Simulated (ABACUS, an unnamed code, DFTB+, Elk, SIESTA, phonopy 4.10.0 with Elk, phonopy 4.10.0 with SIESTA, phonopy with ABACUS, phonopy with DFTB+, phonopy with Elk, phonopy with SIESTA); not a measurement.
# Li2O (Fm-3m): zone-centre modes from displaced atoms, part 2 of 2

Wanted: relaxed cell and Γ modes of Li2O (Fm-3m), from more than one program.

ABACUS 3.10.1; DFT PBE, scalar-relativistic, plane waves, PseudoDojo norm-conserving pseudopotentials (first level; the others are named where they enter).

So far, highest optical zone-centre mode (no LO-TO term) (cm⁻¹): step 5 (from forces to phonons, ABACUS PBE (own cell)) 522.

## (6) The level's own cell, SIESTA PBE SZP

A level has its own equilibrium cell, which is sought here; levels that aren't relaxed below take the first one's cell. Strictly confined atomic orbitals (SZP) keep the basis small; forces then carry an error of the basis and a ripple from the real-space grid.

This step: DFT PBE, numerical atomic orbitals (SZP), PseudoDojo norm-conserving pseudopotentials converted to PSML (SIESTA 5.4.2).

relax.py reads:

```python
import os
import numpy as np
from ase.io import read, write
from ase.units import Rydberg
from ase.calculators.siesta import Siesta
from ase.calculators.siesta.parameters import Species
from ase.constraints import FixSymmetry
from ase.optimize import BFGS
from ase.filters import FrechetCellFilter

def calculator(label):
    return Siesta(label='siesta', directory=label, command='mpirun -n 2 siesta < PREFIX.fdf > PREFIX.out', xc='PBE', basis_set='SZP',
                  energy_shift=0.005 * Rydberg, mesh_cutoff=800 * Rydberg, spin='non-polarized', pseudo_path=os.path.abspath('pseudo'), symlink_pseudos=True,
                  species=[Species(symbol=e, basis_set='SZP', pseudopotential=e + '.psml') for e in ['Li', 'O']],
                  fdf_arguments={'kgrid.MonkhorstPack': ['8 0 0 0.0', '0 8 0 0.0', '0 0 8 0.0'], 'SCF.DM.Tolerance': 1e-6, 'MaxSCFIterations': 200, 'SCF.MustConverge': True,
                                 'ElectronicTemperature': '0.01 eV', 'SCF.Mixer.Weight': 0.2, 'SCF.Mixer.History': 8, 'Diag.ParallelOverK': True, 'PAO.Polarization.NonPerturbative': True,
                                 'Grid.CellSampling': ['0.5 0.5 0.0', '0.5 0.0 0.5', '0.0 0.5 0.5']})

atoms = read('POSCAR')
atoms.set_constraint(FixSymmetry(atoms, symprec=1e-3))
atoms.calc = calculator('relax')
opt = BFGS(FrechetCellFilter(atoms), trajectory='relax.traj')
if not opt.run(fmax=0.002, steps=80):
    raise RuntimeError('relaxation not converged')
print('cell', atoms.cell.cellpar().round(4), 'volume per atom', round(atoms.get_volume() / len(atoms), 4))
```

POSCAR reads:

```
Li O 
 1.0000000000000000
    -2.3111184999999992    0.0000000000000000    2.3111184999999992
     0.0000000000000000    2.3111184999999996    2.3111184999999992
    -2.3111184999999992    2.3111184999999996    0.0000000000000000
 Li  O  
   2   1
Direct
  0.7500000000000000  0.7500000000000000  0.7500000000000000
  0.2500000000000000  0.2500000000000000  0.2500000000000000
 -0.0000000000000000  0.0000000000000000 -0.0000000000000000
```

Command:

```console
$ python relax.py
```

The log of the run:

```text
[clock times left out]
Step          Energy          fmax
BFGS:    0     -844.887233        0.046476
BFGS:    1     -844.887323        0.043630
BFGS:    2     -844.887920        0.002152
BFGS:    3     -844.887920        0.000044
cell [ 3.2808  3.2808  3.2808 60.     60.     60.    ] volume per atom 8.3237
```

Step by step:

```csv
step,energy less that of the first step (eV),largest force (eV/Å),volume (Å³)
1,0.0000,0.0002,24.69
2,-0.0001,0.0002,24.71
3,-0.0007,0.0003,24.96
4,-0.0007,0.0003,24.97
```

```csv
"conventional cell, symmetrised",before,after,change
a (Å),4.622,4.640,+0.4 %
b (Å),4.622,4.640,+0.4 %
c (Å),4.622,4.640,+0.4 %
volume (Å³/atom),8.23,8.32,+1.1 %
```

The relaxed structure:

```xyz
3
Lattice="-2.3199 0.0000 2.3199 0.0000 2.3199 2.3199 -2.3199 2.3199 0.0000" Properties=species:S:1:pos:R:3 pbc="T T T"
Li   -3.4798    3.4798    3.4798
Li   -1.1599    1.1599    1.1599
O     0.0000    0.0000    0.0000
```

Numbers from this step:

```
volume per atom : 8.324 Å³
```

Its volume is 1.1 % above that of the first level.

## (7) Displaced cells, SIESTA PBE SZP (own cell)

forces.py reads:

```python
import os
import numpy as np
from ase.io import read, write
from ase.units import Rydberg
from ase.calculators.siesta import Siesta
from ase.calculators.siesta.parameters import Species
from glob import glob

def calculator(label):
    return Siesta(label='siesta', directory=label, command='mpirun -n 2 siesta < PREFIX.fdf > PREFIX.out', xc='PBE', basis_set='SZP',
                  energy_shift=0.005 * Rydberg, mesh_cutoff=800 * Rydberg, spin='non-polarized', pseudo_path=os.path.abspath('pseudo'), symlink_pseudos=True,
                  species=[Species(symbol=e, basis_set='SZP', pseudopotential=e + '.psml') for e in ['Li', 'O']],
                  fdf_arguments={'kgrid.MonkhorstPack': ['8 0 0 0.0', '0 8 0 0.0', '0 0 8 0.0'], 'SCF.DM.Tolerance': 1e-6, 'MaxSCFIterations': 200, 'SCF.MustConverge': True,
                                 'ElectronicTemperature': '0.01 eV', 'SCF.Mixer.Weight': 0.2, 'SCF.Mixer.History': 8, 'Diag.ParallelOverK': True, 'PAO.Polarization.NonPerturbative': True,
                                 'Grid.CellSampling': ['0.5 0.5 0.0', '0.5 0.0 0.5', '0.0 0.5 0.5']})

forces = []
for name in sorted(glob('POSCAR-*')):
    atoms = read(name, format='vasp')
    atoms.calc = calculator(name.replace('POSCAR', 'disp'))
    forces.append(atoms.get_forces())
    print(name, 'energy', round(atoms.get_potential_energy(), 6), 'eV  largest force', round(float(abs(forces[-1]).max()), 5), 'eV/A', flush=True)
np.save('forces.npy', np.array(forces))
```

POSCAR reads:

```
Li O 
 1.0000000000000000
    -2.3198963999999993    0.0000000000000000    2.3198963999999989
     0.0000000000000000    2.3198963999999989    2.3198963999999989
    -2.3198963999999993    2.3198963999999984    0.0000000000000000
 Li  O  
   2   1
Direct
  0.7499999999999999  0.7499999999999999  0.7500000000000001
  0.2500000000000001  0.2500000000000000  0.2500000000000000
 -0.0000000000000000  0.0000000000000000 -0.0000000000000000
```

displace.py reads:

```python
import phonopy
from phonopy.interface.calculator import read_crystal_structure, write_supercells_with_displacements

cell, info = read_crystal_structure('POSCAR', interface_mode='vasp')
ph = phonopy.Phonopy(cell, supercell_matrix=[1, 1, 1], primitive_matrix='P')
ph.generate_displacements(distance=0.01)
write_supercells_with_displacements('vasp', ph.supercell, ph.supercells_with_displacements)
ph.save('phonopy_disp.yaml')
print(len(ph.supercells_with_displacements), 'displaced supercells of', len(ph.supercell), 'atoms')
```

Command:

```console
$ python displace.py
$ python forces.py
```

The log of the run:

```text
POSCAR-001 energy -844.88772 eV  largest force 0.03314 eV/A
POSCAR-002 energy -844.887692 eV  largest force 0.03233 eV/A
```

Numbers from this step:

- net force left over, by displaced cell: 2.40e-4, 4.00e-4 eV/Å

The largest force component is 0.033 eV/Å.

## (8) Force constants by phonopy, SIESTA PBE SZP (own cell)

phonons.py reads:

```python
import numpy as np
import phonopy

ph = phonopy.load('phonopy_disp.yaml', produce_fc=False, is_nac=False)
f = np.load('forces.npy')
ph.forces = f - f.mean(axis=1, keepdims=True)
ph.produce_force_constants()
ph.symmetrize_force_constants()
ph.run_qpoints([[0, 0, 0]])
print('THz', np.round(ph.qpoints.frequencies[0], 3))
ph.set_irreps([0, 0, 0], degeneracy_tolerance=0.05)
ph.show_irreps()
```

Command:

```console
$ python phonons.py
```

The log of the run:

```text
THz [-0.     0.     0.    12.223 12.223 12.223 15.812 15.812 15.812]

-------------------------------
  Irreducible representations
-------------------------------
q-point: [0. 0. 0.]
Point group: m-3m
Point group at q-point: m-3m

Original rotation matrices:

     1         2         3         4         5         6
 --------  --------  --------  --------  --------  --------
  1  0  0  -1  0  0   1  1  1  -1 -1 -1   0  1  0   0 -1  0
  0  1  0   0 -1  0   0  0 -1   0  0  1   1  0  0  -1  0  0
  0  0  1   0  0 -1  -1  0  0   1  0  0  -1 -1 -1   1  1  1

     7         8         9        10        11        12
 --------  --------  --------  --------  --------  --------
  0  0 -1   0  0  1   0  0  1   0  0 -1  -1  0  0   1  0  0
  1  1  1  -1 -1 -1  -1 -1 -1   1  1  1   0 -1  0   0  1  0
  0 -1  0   0  1  0   1  0  0  -1  0  0   1  1  1  -1 -1 -1

    13        14        15        16        17        18
 --------  --------  --------  --------  --------  --------
 -1 -1 -1   1  1  1   0 -1  0   0  1  0   0  0  1   0  0 -1
  0  0  1   0  0 -1  -1  0  0   1  0  0   0  1  0   0 -1  0
  0  1  0   0 -1  0   0  0 -1   0  0  1  -1 -1 -1   1  1  1

    19        20        21        22        23        24
 --------  --------  --------  --------  --------  --------
 -1  0  0   1  0  0  -1 -1 -1   1  1  1   0 -1  0   0  1  0
  0  0 -1   0  0  1   1  0  0  -1  0  0   1  1  1  -1 -1 -1
  0 -1  0   0  1  0   0  0  1   0  0 -1  -1  0  0   1  0  0

    25        26        27        28        29        30
 --------  --------  --------  --------  --------  --------
  1  0  0  -1  0  0   1  1  1  -1 -1 -1   0  1  0   0 -1  0
 -1 -1 -1   1  1  1   0 -1  0   0  1  0   0  0  1   0  0 -1
  0  1  0   0 -1  0   0  0 -1   0  0  1   1  0  0  -1  0  0

    31        32        33        34        35        36
 --------  --------  --------  --------  --------  --------
  0  0 -1   0  0  1  -1 -1 -1   1  1  1   0 -1  0   0  1  0
[...]
37        38        39        40        41        42
 --------  --------  --------  --------  --------  --------
[...]
43        44        45        46        47        48
 --------  --------  --------  --------  --------  --------
[...]
Transformation matrix:

-0.500  0.000 -0.500
 0.000  0.500  0.500
 0.500  0.500  0.000

Rotation matrices after transformation matrix:

     E         i        C4        S4       C4^2       sgh
 --------  --------  --------  --------  --------  --------
[...]
C4        S4       C4^2       sgh       C2        sgd
 --------  --------  --------  --------  --------  --------
[...]
C4^2       sgh       C2        sgd       C3        S6
 --------  --------  --------  --------  --------  --------
[...]
C2        sgd       C3        S6        C4        S4
 --------  --------  --------  --------  --------  --------
[...]
C3        S6        C2        sgd       C3        S6
 --------  --------  --------  --------  --------  --------
[...]
C4        S4        C3        S6        C4        S4
 --------  --------  --------  --------  --------  --------
[...]
0  1  0   0 -1  0   0  0  1   0  0 -1   0  0  1   0  0 -1
  1  0  0  -1  0  0   1  0  0  -1  0  0   0 -1  0   0  1  0

    C3        S6        C2        sgd       C3        S6
 --------  --------  --------  --------  --------  --------
  0 -1  0   0  1  0  -1  0  0   1  0  0   0 -1  0   0  1  0
  0  0  1   0  0 -1   0  0  1   0  0 -1   0  0 -1   0  0  1
 -1  0  0   1  0  0   0  1  0   0 -1  0   1  0  0  -1  0  0

    C2        sgd       C3        S6        C4        S4
 --------  --------  --------  --------  --------  --------
 -1  0  0   1  0  0   0  1  0   0 -1  0   1  0  0  -1  0  0
  0  0 -1   0  0  1   0  0 -1   0  0  1   0  0 -1   0  0  1
  0 -1  0   0  1  0  -1  0  0   1  0  0   0  1  0   0 -1  0

Character table:

  1 (  -0.000): T1u
    ( 3,   0.0) ( 3, 180.0) ( 1,   0.0) ( 1, 180.0) ( 1, 180.0) ( 1,   0.0)
    ( 1,   0.0) ( 1, 180.0) ( 1, 180.0) ( 1,   0.0) ( 1, 180.0) ( 1,   0.0)
    ( 1, 180.0) ( 1,   0.0) ( 1, 180.0) ( 1,   0.0) ( 0,   0.0) ( 0,   0.0)
    ( 1, 180.0) ( 1,   0.0) ( 0,   0.0) ( 0,   0.0) ( 1,   0.0) ( 1, 180.0)
    ( 0,   0.0) ( 0,   0.0) ( 1, 180.0) ( 1,   0.0) ( 0,   0.0) ( 0,   0.0)
    ( 1,   0.0) ( 1, 180.0) ( 0,   0.0) ( 0,   0.0) ( 1,   0.0) ( 1, 180.0)
    ( 0,   0.0) ( 0,   0.0) ( 1, 180.0) ( 1,   0.0) ( 0,   0.0) ( 0,   0.0)
    ( 1, 180.0) ( 1,   0.0) ( 0,   0.0) ( 0,   0.0) ( 1,   0.0) ( 1, 180.0)

  4 (  12.223): T1u
    ( 3,   0.0) ( 3, 180.0) ( 1,   0.0) ( 1, 180.0) ( 1, 180.0) ( 1,   0.0)
    ( 1,   0.0) ( 1, 180.0) ( 1, 180.0) ( 1,   0.0) ( 1, 180.0) ( 1,   0.0)
    ( 1, 180.0) ( 1,   0.0) ( 1, 180.0) ( 1,   0.0) ( 0,   0.0) ( 0,   0.0)
    ( 1, 180.0) ( 1,   0.0) ( 0,   0.0) ( 0,   0.0) ( 1,   0.0) ( 1, 180.0)
    ( 0,   0.0) ( 0,   0.0) ( 1, 180.0) ( 1,   0.0) ( 0,   0.0) ( 0,   0.0)
    ( 1,   0.0) ( 1, 180.0) ( 0,   0.0) ( 0,   0.0) ( 1,   0.0) ( 1, 180.0)
    ( 0,   0.0) ( 0,   0.0) ( 1, 180.0) ( 1,   0.0) ( 0,   0.0) ( 0,   0.0)
    ( 1, 180.0) ( 1,   0.0) ( 0,   0.0) ( 0,   0.0) ( 1,   0.0) ( 1, 180.0)

  7 (  15.812): T2g
    ( 3,   0.0) ( 3,   0.0) ( 1, 180.0) ( 1, 180.0) ( 1, 180.0) ( 1, 180.0)
    ( 1, 180.0) ( 1, 180.0) ( 1, 180.0) ( 1, 180.0) ( 1,   0.0) ( 1,   0.0)
    ( 1, 180.0) ( 1, 180.0) ( 1,   0.0) ( 1,   0.0) ( 0,   0.0) ( 0,   0.0)
    ( 1,   0.0) ( 1,   0.0) ( 0,   0.0) ( 0,   0.0) ( 1, 180.0) ( 1, 180.0)
    ( 0,   0.0) ( 0,   0.0) ( 1,   0.0) ( 1,   0.0) ( 0,   0.0) ( 0,   0.0)
    ( 1, 180.0) ( 1, 180.0) ( 0,   0.0) ( 0,   0.0) ( 1, 180.0) ( 1, 180.0)
    ( 0,   0.0) ( 0,   0.0) ( 1,   0.0) ( 1,   0.0) ( 0,   0.0) ( 0,   0.0)
    ( 1,   0.0) ( 1,   0.0) ( 0,   0.0) ( 0,   0.0) ( 1, 180.0) ( 1, 180.0)
```

Numbers from this step:

| Property | Result |
| --- | --- |
| highest optical zone-centre mode (no LO-TO term) | 527.4 cm⁻¹ |
| lowest optical zone-centre mode | 407.7 cm⁻¹ |

No LO-TO term; unit eigenvectors of the mass-weighted matrix. The modes at Γ (shares of kinetic energy by element, %):

```csv
mode,frequency (cm⁻¹),symmetry,Li %,O %
1,0.0,T1u,46,54
2,0.0,T1u,46,54
3,0.0,T1u,46,54
4,407.7,T1u,54,46
5,407.7,T1u,54,46
6,407.7,T1u,54,46
7,527.4,T2g,100,0
8,527.4,T2g,100,0
9,527.4,T2g,100,0
```

The highest optical mode goes from 522 cm⁻¹ in the first level to 527 cm⁻¹, in a cell 1.1 % larger.

## (9) Side by side: ABACUS PBE PseudoDojo 72 (own cell) and SIESTA PBE SZP (own cell)

Both runs label their modes, so like is set beside like.

Numbers from this step:

| Item | Value |
| --- | --- |
| root-mean-square difference | 13.73 cm⁻¹ |
| largest difference | 18.53 cm⁻¹ |

Optical modes, paired by symmetry label. Frequencies side by side, by row:

```csv
q (reciprocal lattice),mode,ABACUS PBE PseudoDojo 72 (own cell) (cm⁻¹),SIESTA PBE SZP (own cell) (cm⁻¹)
0 0 0,4,426.2,407.7
0 0 0,5,426.2,407.7
0 0 0,6,426.2,407.7
0 0 0,7,521.6,527.4
0 0 0,8,521.6,527.4
0 0 0,9,521.6,527.4
```

The largest difference on the solved modes is 18.5 cm⁻¹, 3.6 % of the first level's highest frequency, on a mode that goes from 426 to 408 cm⁻¹.

## (10) Forces on displaced atoms, Elk PBE

An all-electron basis needs no pseudopotential; its forces carry a basis error. Each shift is made both ways, which removes forces left at rest.

This step: DFT PBE, all-electron LAPW, scalar-relativistic valence (Elk 11.2.3 (patched)).

forces.py reads:

```python
import os
import numpy as np
from ase.io import read, write
from ase.calculators.elk import ELK, ElkProfile
from glob import glob

def calculator(label):
    return ELK(profile=ElkProfile(command='elk', sppath=os.path.abspath('species') + '/'), directory=label, tasks=[0], xctype=20, ngridk=np.array((8, 8, 8)),
               rgkmax=8.0, gmaxvr=14.0, lmaxo=8, lmaxapw=10, stype=3, swidth=0.00037, epspot=1e-8, epsengy=1e-6, maxscl=200, mixtype=3, nempty=6)

forces = []
for name in sorted(glob('POSCAR-*')):
    atoms = read(name, format='vasp')
    atoms.calc = calculator(name.replace('POSCAR', 'disp'))
    forces.append(atoms.get_forces())
    print(name, 'energy', round(atoms.get_potential_energy(), 6), 'eV  largest force', round(float(abs(forces[-1]).max()), 5), 'eV/A', flush=True)
np.save('forces.npy', np.array(forces))
```

POSCAR reads:

```
Li O 
 1.0000000000000000
    -2.3111184999999992    0.0000000000000000    2.3111184999999992
     0.0000000000000000    2.3111184999999996    2.3111184999999992
    -2.3111184999999992    2.3111184999999996    0.0000000000000000
 Li  O  
   2   1
Direct
  0.7500000000000000  0.7500000000000000  0.7500000000000000
  0.2500000000000000  0.2500000000000000  0.2500000000000000
 -0.0000000000000000  0.0000000000000000 -0.0000000000000000
```

Edit displace.py of step 7 so:

```diff
@@ -5,3 +5,3 @@
 ph = phonopy.Phonopy(cell, supercell_matrix=[1, 1, 1], primitive_matrix='P')
-ph.generate_displacements(distance=0.01)
+ph.generate_displacements(distance=0.03, is_plusminus=True)
 write_supercells_with_displacements('vasp', ph.supercell, ph.supercells_with_displacements)
```

Command:

```console
$ python displace.py
$ OMP_NUM_THREADS=2 python forces.py
```

The log of the run:

```text
POSCAR-001 energy -2460.772696 eV  largest force 0.10307 eV/A
POSCAR-002 energy -2460.772737 eV  largest force 0.10245 eV/A
POSCAR-003 energy -2460.77275 eV  largest force 0.11093 eV/A
POSCAR-004 energy -2460.772687 eV  largest force 0.10964 eV/A
```

Worked out from the results:

* net force left over, by displaced cell: 0, 0, 0, 0 eV/Å

The largest force components lie between 0.10 and 0.11 eV/Å.

## (11) Force constants by phonopy, Elk PBE

phonons.py is that of step 8.

Command:

```console
$ python phonons.py
```

The log of the run:

```text
THz [-0.     0.     0.    13.078 13.078 13.078 15.794 15.794 15.794]

-------------------------------
  Irreducible representations
-------------------------------
q-point: [0. 0. 0.]
Point group: m-3m
Point group at q-point: m-3m

Original rotation matrices:

     1         2         3         4         5         6
 --------  --------  --------  --------  --------  --------
  1  0  0  -1  0  0   1  1  1  -1 -1 -1   0  1  0   0 -1  0
  0  1  0   0 -1  0   0  0 -1   0  0  1   1  0  0  -1  0  0
  0  0  1   0  0 -1  -1  0  0   1  0  0  -1 -1 -1   1  1  1

     7         8         9        10        11        12
 --------  --------  --------  --------  --------  --------
[...]
13        14        15        16        17        18
 --------  --------  --------  --------  --------  --------
[...]
37        38        39        40        41        42
[...]
43        44        45        46        47        48
[...]
Transformation matrix:

-0.500  0.000 -0.500
 0.000  0.500  0.500
 0.500  0.500  0.000

[...]
C4        S4       C4^2       sgh       C2        sgd
[...]
C4^2       sgh       C2        sgd       C3        S6
[...]
C2        sgd       C3        S6        C4        S4
[...]
C3        S6        C2        sgd       C3        S6
[...]
C4        S4        C3        S6        C4        S4
[...]
C3        S6        C2        sgd       C3        S6
 --------  --------  --------  --------  --------  --------
[...]
C2        sgd       C3        S6        C4        S4
 --------  --------  --------  --------  --------  --------
[...]
0  0 -1   0  0  1   0  0 -1   0  0  1   0  0 -1   0  0  1
  0 -1  0   0  1  0  -1  0  0   1  0  0   0  1  0   0 -1  0

Character table:

  1 (  -0.000): T1u
    ( 3,   0.0) ( 3, 180.0) ( 1,   0.0) ( 1, 180.0) ( 1, 180.0) ( 1,   0.0)
    ( 1,   0.0) ( 1, 180.0) ( 1, 180.0) ( 1,   0.0) ( 1, 180.0) ( 1,   0.0)
    ( 1, 180.0) ( 1,   0.0) ( 1, 180.0) ( 1,   0.0) ( 0,   0.0) ( 0,   0.0)
[...]
4 (  13.078): T1u
[...]
7 (  15.794): T2g
[...]
( 0,   0.0) ( 0,   0.0) ( 1,   0.0) ( 1,   0.0) ( 0,   0.0) ( 0,   0.0)
    ( 1,   0.0) ( 1,   0.0) ( 0,   0.0) ( 0,   0.0) ( 1, 180.0) ( 1, 180.0)
```

Worked out from the results:

| Property | Result |
| --- | --- |
| highest optical zone-centre mode (no LO-TO term) | 526.9 cm⁻¹ |
| lowest optical zone-centre mode | 436.2 cm⁻¹ |

No LO-TO term; unit eigenvectors of the mass-weighted matrix. Modes at Γ, with each element's share of the kinetic energy:

```csv
mode,frequency (cm⁻¹),symmetry,Li %,O %
1,0.0,T1u,46,54
2,0.0,T1u,46,54
3,0.0,T1u,46,54
4,436.2,T1u,54,46
5,436.2,T1u,54,46
6,436.2,T1u,54,46
7,526.9,T2g,100,0
8,526.9,T2g,100,0
9,526.9,T2g,100,0
```

The highest optical mode goes from 522 cm⁻¹ in the first level to 527 cm⁻¹ in the same cell.

## (12) Side by side: ABACUS PBE PseudoDojo 72 (own cell) and Elk PBE

Numbers from this step:

```yaml
root_mean_square_difference: 7.97 cm⁻¹
largest_difference: 9.99 cm⁻¹
```

Optical modes, paired by symmetry label. Frequencies side by side, by row:

```csv
q (reciprocal lattice),mode,ABACUS PBE PseudoDojo 72 (own cell) (cm⁻¹),Elk PBE (cm⁻¹)
0 0 0,4,426.2,436.2
0 0 0,5,426.2,436.2
0 0 0,6,426.2,436.2
0 0 0,7,521.6,526.9
0 0 0,8,521.6,526.9
0 0 0,9,521.6,526.9
```

The largest difference on the solved modes is 10.0 cm⁻¹, 1.9 % of the first level's highest frequency, on a mode that goes from 426 to 436 cm⁻¹.

## (13) The ladder

Results are set side by side.

Optical modes at the zone centre, no LO-TO term. Levels:

```csv
level,volume (Å³/atom),highest (cm⁻¹),median (cm⁻¹),lowest optical (cm⁻¹),imaginary modes
ABACUS PBE PseudoDojo 72 (own cell),8.23,521.6,473.9,426.2,0
SIESTA PBE SZP (own cell),8.324,527.4,467.6,407.7,0
Elk PBE,8.23,526.9,481.5,436.2,0
```

The highest mode spans 521.6 to 527.4 cm⁻¹ over the rows.

## (14) Summary of results

```yaml
space_group_after_relaxation: Fm-3m
highest_and_lowest_optical_mode_abacus_pbe_pseudodojo_72_own_cell: 522 and 426 cm⁻¹
highest_and_lowest_optical_mode_siesta_pbe_szp_own_cell: 527 and 408 cm⁻¹
highest_and_lowest_optical_mode_elk_pbe: 527 and 436 cm⁻¹
highest_optical_zone_centre_mode_no_lo_to_term_first_level: 521.6 cm⁻¹
```

In words: With ABACUS PBE the optical modes of Li2O at the zone centre run from 426 to 522 cm⁻¹, so it is stable at Γ. Without the LO-TO term the highest polar mode is the transverse one. In the first level's cell, Elk PBE misses ABACUS PBE PseudoDojo 72 by 1.5 % of its highest frequency (root mean square). Each in its own relaxed cell, SIESTA PBE SZP misses ABACUS PBE PseudoDojo 72 by 2.6 % of its highest frequency (root mean square). SIESTA PBE SZP (own cell) and Elk PBE stand 3.9 % apart by the same measure. Elk is the one all-electron program here; ABACUS PBE PseudoDojo 72 (own cell) comes nearest to it, within 1.5 %. Run on this crystal but set aside and not shown: DFTB+ GFN1-xTB (far from the first level; it missed the first level by 141 % in the root mean square). No row of the table has an imaginary mode at the zone centre; other wavevectors were not solved. No LO-TO term was added to the displaced-cell results, so polar modes near Γ lack their splitting. These are harmonic frequencies at zero temperature: anharmonic shifts and linewidths and thermal expansion are left out.

[Host names and launcher messages were left out of these logs when they were recorded.]

[Logs are printed without paths, hosts, clocks, repeated set-up lines and the standing remarks that a program may print on its own settings, such as how far it seeks lower states.]

[Hosts, paths, dates, database ids (printed as entryN), source tags and the programs' standing remarks are cut or masked in the printed files.]
